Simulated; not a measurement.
# Ag3SI (Pm-3m): phonons and vibrational spectra

The cell of Ag3SI (Pm-3m) is at rest. What are its phonons? After the zone centre comes a 2×2×2 q mesh on a 8×8×8 k mesh.

Main program and level: unnamed code; DFT PBEsol, scalar-relativistic, plane waves, PAW; PAW set soft_1.

## (1) Starting point

It takes space group Pm-3m (No. 221, cubic). The conventional cell has a = 4.869 Å, b = 4.869 Å, c = 4.869 Å, α = 90.00°, β = 90.00°, γ = 90.00°. Nearest to Ag lie 2 S at 2.43 Å and 4 I at 3.44 Å and 8 Ag at 3.44 Å. Nearest to S lie 6 Ag at 2.43 Å. Nearest to I lie 12 Ag at 3.44 Å. Farther neighbours and most contacts between anions are not listed.

## (2) Modes at Γ

The cell comes from relaxations at this level that are not shown. The zone centre comes first: it holds the modes that light can see, as far as symmetry allows. The response to a homogeneous field gives the Born charges and the dielectric tensor, and its change with displacement the Raman tensors.

Contents of input.yaml:

```yaml
crystal:
  lattice:
    - [4.8693896485, 0.0, 0.0]
    - [0.0, 4.8693896485, 0.0]
    - [0.0, 0.0, 4.8693896485]
  atoms:
    - { symbol: Ag, position: [0.5, 0.5, 0.0] }
    - { symbol: Ag, position: [0.0, 0.5, 0.5] }
    - { symbol: Ag, position: [0.5, 0.0, 0.5] }
    - { symbol: S, position: [0.5, 0.5, 0.5] }
    - { symbol: I, position: [0.0, 0.0, 0.0] }
kpoints:
  mp_grid: { grid: [8, 8, 8] }
hamiltonian:
  xc: pbesol
  pseudopotentials: { kind: paw, paw: { folder: soft_1 }, xc_functional: pbe }
scf:
  occupations: { method: fixed }
output:
  eigenvalues: true
phonons:
  method: dfpt
  dielectric: true
  rigid_motions: translations
  raman: true
```

On the command line:

```sh
> dft run input.yaml --threads 4 --pin off --max-ram 10240MiB --backend cpu --events-out ev --progress --plain --runs-dir out
```

Numbers of over 12 decimals in the logs are rounded to 6 here.

Output:

```text
Engine: dft, aarch64-unknown-linux-gnu
Pseudopotentials: kind: paw
Pseudopotential: Ag, paw, valence charge 19, recommended cutoff 420 eV (normal), soft_1/Ag.paw
Pseudopotential: S, paw, valence charge 6, recommended cutoff 420 eV (normal), soft_1/S.paw
Pseudopotential: I, paw, valence charge 17, recommended cutoff 420 eV (normal), soft_1/I.paw
Functional definition: PBEsol
  exchange = pbesol_x
  correlation = pbesol_c
Crystal: 5 atoms, lattice volume = 115.458 Å³
Basis set: ecut = 420 eV, 2301 PW (Γ), exchange–correlation on 72×72×72 points (8 copies of the dense FFT grid, shifted against one another)
Bands: 48, of which v1, the nominal top of the filled ones, is band 40 counted from 1 (39 counted from 0)
Symmetry: 48 space group operations
k-points: 170 of 512 (irreducible under 2 space group operations, time reversal used)
Non-local potential: Ag, projectors of the file, l = 0: 3, l = 1: 2, l = 2: 2, l = 3: 1
Non-local potential: S, projectors of the file, l = 0: 2, l = 1: 2, l = 2: 1
Non-local potential: I, projectors of the file, l = 0: 2, l = 1: 2, l = 2: 2, l = 3: 1
PAW form: soft (Blöchl's): semilocal exchange-correlation on the pseudo side does not see the compensation charge
PAW frozen core: Ag, regenerated for the run's functional, and the local potential with it (the file was generated under x = pbe(κ = 0.804, μ = 0.219515), c = pbe(β = 0.066725))
PAW frozen core: S, regenerated for the run's functional, and the local potential with it (the file was generated under x = pbe(κ = 0.804, μ = 0.219515), c = pbe(β = 0.066725))
PAW frozen core: I, regenerated for the run's functional, and the local potential with it (the file was generated under x = pbe(κ = 0.804, μ = 0.219515), c = pbe(β = 0.066725))
PAW one-centre angular grid: Ag, 590 points (default); XC on 64 Gauss nodes
PAW one-centre angular grid: S, 110 points (default); XC on 64 Gauss nodes
PAW one-centre angular grid: I, 590 points (default); XC on 64 Gauss nodes
Initial density: superposition of atomic densities (chi_scale 0.1, normalization cell, long waves kept (reshape's long-wave potential 0.01 eV rms))
Initial wavefunctions: pseudopotential atomic-orbital guess
Functional: x = pbesol(κ = 0.804, μ = 0.123457), c = pbesol(β = 0.046)
SCF iter   1: F=—  HF=-30885.376080 eV  |F-HF|=—  |Δ(HF+E_count)|=         —  Δρ=3.76e-2  dr2=4.37e0  ethr=3.10e-3  ⟨swp⟩=5.0  Hψ=27394  notcnv=0  defer=909
preconditioner: auto → Resta (q_TF=auto, 2.566 Å⁻¹)  ε∞=7.3  [insulator: Δε(μ)=0.107 eV  Ē_g=9.351 eV  n_scr=26 (ndim 8)  ℏωp=23.4 eV  f_vac=0.010  ε∞_Penn≈7.3]
SCF iter   2: F=—  HF=-30884.324674 eV  |F-HF|=—  |Δ(HF+E_count)|=    1.05e0  Δρ=1.55e-2  dr2=7.14e-1  ethr=3.10e-3  ⟨swp⟩=2.6  Hψ=13896  notcnv=0  defer=981
SCF iter   3: F=—  HF=-30884.134906 eV  |F-HF|=—  |Δ(HF+E_count)|=   1.90e-1  Δρ=4.76e-3  dr2=3.18e-2  ethr=8.92e-4  ⟨swp⟩=2.8  Hψ=13573  notcnv=0  defer=1008
SCF iter   4: F=—  HF=-30884.136288 eV  |F-HF|=—  |Δ(HF+E_count)|=   1.38e-3  Δρ=1.94e-3  dr2=4.19e-3  ethr=3.97e-5  ⟨swp⟩=2.9  Hψ=12338  notcnv=0  defer=1012
SCF iter   5: F=—  HF=-30884.137448 eV  |F-HF|=—  |Δ(HF+E_count)|=   1.16e-3  Δρ=6.81e-4  dr2=6.67e-4  ethr=5.24e-6  ⟨swp⟩=2.0  Hψ=12123  notcnv=0  defer=1012
SCF iter   6: F=—  HF=-30884.137292 eV  |F-HF|=—  |Δ(HF+E_count)|=   1.57e-4  Δρ=1.72e-4  dr2=6.58e-5  ethr=8.33e-7  ⟨swp⟩=2.0  Hψ=12545  notcnv=0  defer=1012
SCF iter   7: F=—  HF=-30884.137296 eV  |F-HF|=—  |Δ(HF+E_count)|=   4.22e-6  Δρ=4.81e-5  dr2=5.88e-6  ethr=8.23e-8  ⟨swp⟩=2.8  Hψ=14831  notcnv=0  defer=978
SCF iter   8: F=—  HF=-30884.137297 eV  |F-HF|=—  |Δ(HF+E_count)|=   1.56e-6  Δρ=1.39e-5  dr2=2.68e-7  ethr=7.35e-9  ⟨swp⟩=2.0  Hψ=12822  notcnv=0  defer=912
SCF iter   9: F=—  HF=-30884.137298 eV  |F-HF|=—  |Δ(HF+E_count)|=   1.61e-7  Δρ=2.32e-6  dr2=7.77e-9  ethr=3.35e-10  ⟨swp⟩=2.0  Hψ=10962  notcnv=0  defer=913
SCF iter  10: F=—  HF=-30884.137298 eV  |F-HF|=—  |Δ(HF+E_count)|=   2.51e-9  Δρ=8.24e-7  dr2=1.06e-9  ethr=9.71e-12  ⟨swp⟩=2.0  Hψ=12513  notcnv=0  defer=914
SCF iter  11: F=-30884.137298 eV  HF=-30884.137298 eV  |F-HF|=3.27e-11  |Δ(HF+E_count)|=  1.09e-11  Δρ=2.71e-7  dr2=8.18e-11  ethr=1.00e-12  ⟨swp⟩=15.5  Hψ=59274  notcnv=0
SCF 1 converged in 11 iterations: F = -30884.137298 eV  dr2 = 8.18e-11
  greatest PAW one-centre occupation: 1.001 electrons in one spin orbital (limit 2), on the Ag atom at site 0 (counted from 0), in its partial waves of l = 0
DFPT response loops at Γ: preconditioner auto → Resta (q_TF=auto, 2.566 Å⁻¹)  ε∞=9.2 (no band partly filled); β = 1.00, the filter's whole step (`scf.mixing.beta` (0.50) is not read by the response loops at its default; to damp them type it under 1.00, their step now; it binds the ground state too); Broyden in place of MSR1
── the response to a field inside a basis, on 8×8×8 k-points: an SCF that follows is theirs, and a resumed run solves both again ──
Bands: 41, of which v1, the nominal top of the filled ones, is band 40 counted from 1 (39 counted from 0)
k-points: 20
Initial density: handed on by an earlier stage of this run
Initial wavefunctions: pseudopotential atomic-orbital guess (no wavefunctions were taken with the density)
Eigensolver: Dense (20 Hₖ)
SCF iter   1: F=—  HF=-30884.018994 eV  |F-HF|=—  |Δ(HF+E_count)|=         —  Δρ=3.75e-4  dr2=5.24e-5  ethr=1.00e-1
preconditioner: auto → Resta (q_TF=auto, 2.566 Å⁻¹)  ε∞=14.2  [insulator: Δε(μ)=1.006 eV  Ē_g=6.446 eV  n_scr=26 (ndim 8)  ℏωp=23.4 eV  f_vac=0.008  ε∞_Penn≈14.2]
SCF iter   2: F=—  HF=-30884.019001 eV  |F-HF|=—  |Δ(HF+E_count)|=   6.92e-6  Δρ=1.74e-4  dr2=1.05e-5  ethr=6.55e-8
SCF iter   3: F=—  HF=-30884.019007 eV  |F-HF|=—  |Δ(HF+E_count)|=   6.43e-6  Δρ=6.24e-5  dr2=2.41e-6  ethr=1.31e-8
SCF iter   4: F=—  HF=-30884.019008 eV  |F-HF|=—  |Δ(HF+E_count)|=   6.95e-7  Δρ=1.01e-5  dr2=1.69e-7  ethr=3.02e-9
SCF iter   5: F=—  HF=-30884.019008 eV  |F-HF|=—  |Δ(HF+E_count)|=   2.55e-8  Δρ=2.60e-6  dr2=8.41e-9  ethr=2.11e-10
SCF iter   6: F=—  HF=-30884.019008 eV  |F-HF|=—  |Δ(HF+E_count)|=   2.67e-9  Δρ=7.63e-7  dr2=1.31e-9  ethr=1.05e-11
SCF iter   7: F=—  HF=-30884.019008 eV  |F-HF|=—  |Δ(HF+E_count)|=  1.75e-10  Δρ=2.73e-7  dr2=1.15e-10  ethr=1.64e-12
SCF iter   8: F=-30884.019008 eV  HF=-30884.019008 eV  |F-HF|=1.09e-11  |Δ(HF+E_count)|=  2.18e-11  Δρ=7.90e-8  dr2=8.76e-12  ethr=1.00e-12
SCF 1 converged in 8 iterations: F = -30884.019008 eV  dr2 = 8.76e-12
  greatest PAW one-centre occupation: 1.001 electrons in one spin orbital (limit 2), on the Ag atom at site 1 (counted from 0), in its partial waves of l = 0
DFPT response loops at Γ: preconditioner auto → Resta (q_TF=auto, 2.566 Å⁻¹)  ε∞=7.7 (no band partly filled); β = 1.00, the filter's whole step (`scf.mixing.beta` (0.50) is not read by the response loops at its default; to damp them type it under 1.00, their step now; it binds the ground state too); Broyden in place of MSR1
DFPT response loops at Γ: mixed as the last ones told, above
SCF converged after 11 iterations
Free energy (F): -30884.137298 eV
Harris-Foulkes:  -30884.137298 eV  (|F-HF|=3.27e-11)
Internal energy: -30884.137298 eV  (E = F + TS)
E sigma→0 (E₀):  -30884.137298 eV
Fermi energy:    10.400881 eV
--- Per-component energies (eV) ---
  E_band       = -1333.087348
  E_kinetic    = 1671.030205
  E_local      = -10183.410625  (includes V_loc(G=0)·N_el)
  E_nonlocal   = 259.500627
  E_hartree    = 4777.845950
  E_xc         = -666.207782
  E_vxc        = -791.819184  (∫ρ·V_xc dr)
  E_paw        = -16963.776663  (= ΣΔE_a)
  E_vpaw       = -1844.078659  (= ΣTr[D̂ρ^β])
  E_aug_tail   = -0.001322  (compensation charges beyond the density's cutoff)
  E_ewald      = -9780.559992
  E_core_change = 1.442306  (= ΣΔE_core)
  E_smearing   = -0.000000  (= −TS)
  E_closure    = 0.000000  (closes the sum)
  Σ components = -30884.137298   (vs F -30884.137298, Δ=0.00e0)
--- Band table (eV; the first three rows and the last of 170) ---
  k-point 0: bands = [... 36 lower, 7.5193, 8.6674, 8.6674, 8.6674, 11.1133, 12.3462, 12.3462, 17.9404, ... 4 higher]
  k-point 1: bands = [... 36 lower, 7.5702, 8.6582, 8.7517, 8.7517, 11.5304, 12.4003, 12.6309, 17.0495, ... 4 higher]
  k-point 2: bands = [... 36 lower, 7.8501, 8.6565, 8.9324, 8.9324, 12.4403, 12.5590, 13.4395, 15.8980, ... 4 higher]
  k-point 169: bands = [... 36 lower, 7.4473, 9.3135, 9.3135, 9.3135, 15.2980, 15.2980, 15.2980, 15.7349, ... 4 higher]
--- Phonons (Γ-DFPT): 4 representative perturbations + reference, on 170 of 512 k-points (Σ response iterations 14) ---
  k mesh reduced under 2 symmetry operations, with k and −k counted as one. Each operation leaves every solved perturbation unchanged. A smaller set is not considered because the run solves the response to a homogeneous field
  ASR residual: 1.330e-4 → 0.000e0 eV/Å²; symmetrization residual: 5.684e-6 eV/Å²
  ASR residual per site (eV/Å²): 6.52e-5 6.52e-5 6.52e-5 8.91e-5 1.33e-4
  Γ frequencies (cm⁻¹): -73.09 -73.09 -73.09 -50.70 -50.70 -50.70 0.00 0.00 0.00 29.38 29.38 29.38 306.47 306.47 306.47
  ε∞ (high-frequency dielectric tensor):
        8.929231     0.000000     0.000000
        0.000000     8.929231     0.000000
        0.000000     0.000000     8.929231
  softest optical mode at Γ: -73.09 cm⁻¹; the repairs (sum rule, projections) moved no ω² at Γ by more than (1.22 cm⁻¹)²
  Born effective charges Z* (e; rows j = field, columns β = displacement):
    site 0:
         1.30677    0.00000    0.00000
        -0.00000    1.30677   -0.00000
         0.00000    0.00000    1.24880
    site 1:
         1.24880    0.00000   -0.00000
         0.00000    1.30677    0.00000
         0.00000    0.00000    1.30677
    site 2:
         1.30677   -0.00000    0.00000
        -0.00000    1.24880   -0.00000
         0.00000    0.00000    1.30677
    site 3:
        -1.52099    0.00000    0.00000
        -0.00000   -1.52099   -0.00000
         0.00000   -0.00000   -1.52099
    site 4:
        -2.34134    0.00000    0.00000
        -0.00000   -2.34134   -0.00000
         0.00000    0.00000   -2.34134
  Z* charge neutrality: 5.766e-3 e pre-enforcement
  solved inside a basis spanned on kpoints, on 8×8×8 k-points transformed towards the longest dipole: ε∞ is read to err by 3.0e-2, Z* by 2.2e-2 e (field_mesh: kpoints solves on kpoints); Z* is corrected for what the basis lacks
  Raman tensors (in the event stream and the table raman_tensors.tsv): an entry may err by 3.8e-2 Å², one of the second-order susceptibility by 1.8e-17 pm/V (basis, points and sum rule); their sum over the sites missed zero by 1.599e-19 Å² ahead of its enforcement
  optical modes at Γ without the LO–TO term, one row a degenerate level:
      ω (cm⁻¹)  modes    IR ((D/Å)²/amu)  static Raman (Å⁴/amu)  depolarisation
        -73.09      3             2.2046                 0.0000               —
        -50.70      3             0.0000                 0.0000               —
         29.38      3             3.9111                 0.0000               —
        306.47      3             5.0604                 0.0000               —
  optical modes at Γ + LO–TO along q̂ = [1.0000, 0.0000, 0.0000]:
      ω (cm⁻¹)  modes    IR ((D/Å)²/amu)  static Raman (Å⁴/amu)  depolarisation
        -73.09      2             1.4697                 0.0000               —
        -66.05      1             0.2872                 0.0000               —
        -50.70      3             0.0000                 0.0000               —
         29.38      2             2.6074                 0.0000               —
         62.81      1             1.6007                 0.0000               —
        306.47      2             3.3736                 0.0000               —
        312.36      1             1.8375                 0.0000               —
  optical modes at Γ + LO–TO along q̂ = [0.0000, 1.0000, 0.0000]:
      ω (cm⁻¹)  modes    IR ((D/Å)²/amu)  static Raman (Å⁴/amu)  depolarisation
        -73.09      2             1.4697                 0.0000               —
        -66.05      1             0.2872                 0.0000               —
        -50.70      3             0.0000                 0.0000               —
         29.38      2             2.6074                 0.0000               —
         62.81      1             1.6007                 0.0000               —
        306.47      2             3.3736                 0.0000               —
        312.36      1             1.8375                 0.0000               —
  optical modes at Γ + LO–TO along q̂ = [0.0000, 0.0000, 1.0000]:
      ω (cm⁻¹)  modes    IR ((D/Å)²/amu)  static Raman (Å⁴/amu)  depolarisation
        -73.09      2             1.4697                 0.0000               —
        -66.05      1             0.2872                 0.0000               —
        -50.70      3             0.0000                 0.0000               —
         29.38      2             2.6074                 0.0000               —
         62.81      1             1.6007                 0.0000               —
        306.47      2             3.3736                 0.0000               —
        312.36      1             1.8375                 0.0000               —
```

The job ended after 6 min (4 threads of Arm Neoverse V2, shared host; peak memory 3.3 GiB; 23 min of CPU time).

Numbers from this step:

* gap on the k-mesh: 0.7124 eV
* volume per atom: 23.09 Å³
* sum-rule residual before enforcement: 1.33e-4 eV/Å²
* miss of the charge sum rule: 0.005766 e
* estimated error of the dielectric tensor: 0.02999
* estimated error of the Born charges: 0.02234 e
* point group: m-3m
* highest optical mode at the zone centre (no LO-TO term): 306.5 cm⁻¹
* lowest optical zone-centre mode: -73.09 cm⁻¹
* mean high-frequency dielectric constant: 8.929
* largest Born charge (third of the trace): -2.341 e
* top of the zone-centre spectrum with the field: 312.4 cm⁻¹

Without the LO-TO term. Patterns of degenerate modes are one choice out of their space. The modes at Γ (shares of kinetic energy by element, %) (negative means imaginary):

```
mode  frequency (cm⁻¹)  symmetry  Ag %  S %  I %
   1             -73.1       T1u    82   17    1
   2             -73.1       T1u    82   17    1
   3             -73.1       T1u    82   17    1
   4             -50.7       T2u   100    0    0
   5             -50.7       T2u   100    0    0
   6             -50.7       T2u   100    0    0
   7               0.0  acoustic    67    7   26
   8               0.0  acoustic    67    7   26
   9               0.0  acoustic    67    7   26
  10              29.4       T1u    25    2   72
  11              29.4       T1u    25    2   72
  12              29.4       T1u    25    2   72
  13             306.5       T1u    25   74    0
  14             306.5       T1u    25   74    0
  15             306.5       T1u    25   74    0
```

Displacements in mode 3 (-73.1 cm⁻¹), the largest set to 1:
```
Ag1 -0.64 -0.16  0.11
Ag2  0.82 -0.16 -0.09
Ag3 -0.64  0.21 -0.09
S4   1.00  0.25  0.14
I5   0.14  0.03  0.02
```

Displacements in mode 13 (306.5 cm⁻¹), the largest set to 1:
```
Ag1  0.03  0.00  0.00
Ag2 -0.32  0.00  0.00
Ag3  0.03  0.00  0.00
S4   1.00  0.00  0.00
I5  -0.03  0.00  0.00
```

Optical modes at the zone centre, without and with the macroscopic field of the longitudinal modes; each column is sorted by frequency, so a row need not hold one and the same mode. Modes with and without the field, by row:

```
rank among optical modes  no field (cm⁻¹)  q along (1, 0, 0) (cm⁻¹)
                       1            -73.1                     -73.1
                       2            -73.1                     -73.1
                       3            -73.1                       -66
                       4            -50.7                     -50.7
                       5            -50.7                     -50.7
                       6            -50.7                     -50.7
                       7             29.4                      29.4
                       8             29.4                      29.4
                       9             29.4                      62.8
                      10            306.5                     306.5
                      11            306.5                     306.5
                      12            306.5                     312.4
```

Born charge (rows field, columns displacement) (e), principal values of the symmetric part by kind of site:

```
atom  atoms with these values    low  middle   high   mean
 Ag1                        3   1.25    1.31   1.31   1.29
  S4                        1  -1.52   -1.52  -1.52  -1.52
  I5                        1  -2.34   -2.34  -2.34  -2.34
```

In full for I5:

```
-2.34  0.00  0.00
 0.00 -2.34  0.00
 0.00  0.00 -2.34
```

High-frequency dielectric tensor:

```
8.93 0.00 0.00
0.00 8.93 0.00
0.00 0.00 8.93
```

Transverse modes; imaginary modes are left out. Infrared lines, with heights relative to the strongest:

```
position (cm⁻¹)  label  relative intensity
             29    T1u                  77
            306    T1u                 100
```

Before it was imposed, the acoustic sum rule was missed by 1.3e-4 eV/Å² and the charge sum rule by 0.0058 e. Small misses are needed for a sound result but don't prove that mesh and cutoff are converged. The lowest optical mode is imaginary, 73.1i cm⁻¹, so the energy falls along it.

[end of part 1 of 2]

[Logs are printed without paths, hosts, clocks, repeated set-up lines and the standing remarks that a program may print on its own settings, such as how far it seeks lower states.]

[Hosts, paths, dates, database ids (printed as entryN), source tags and the programs' standing remarks are cut or masked in the printed files.]
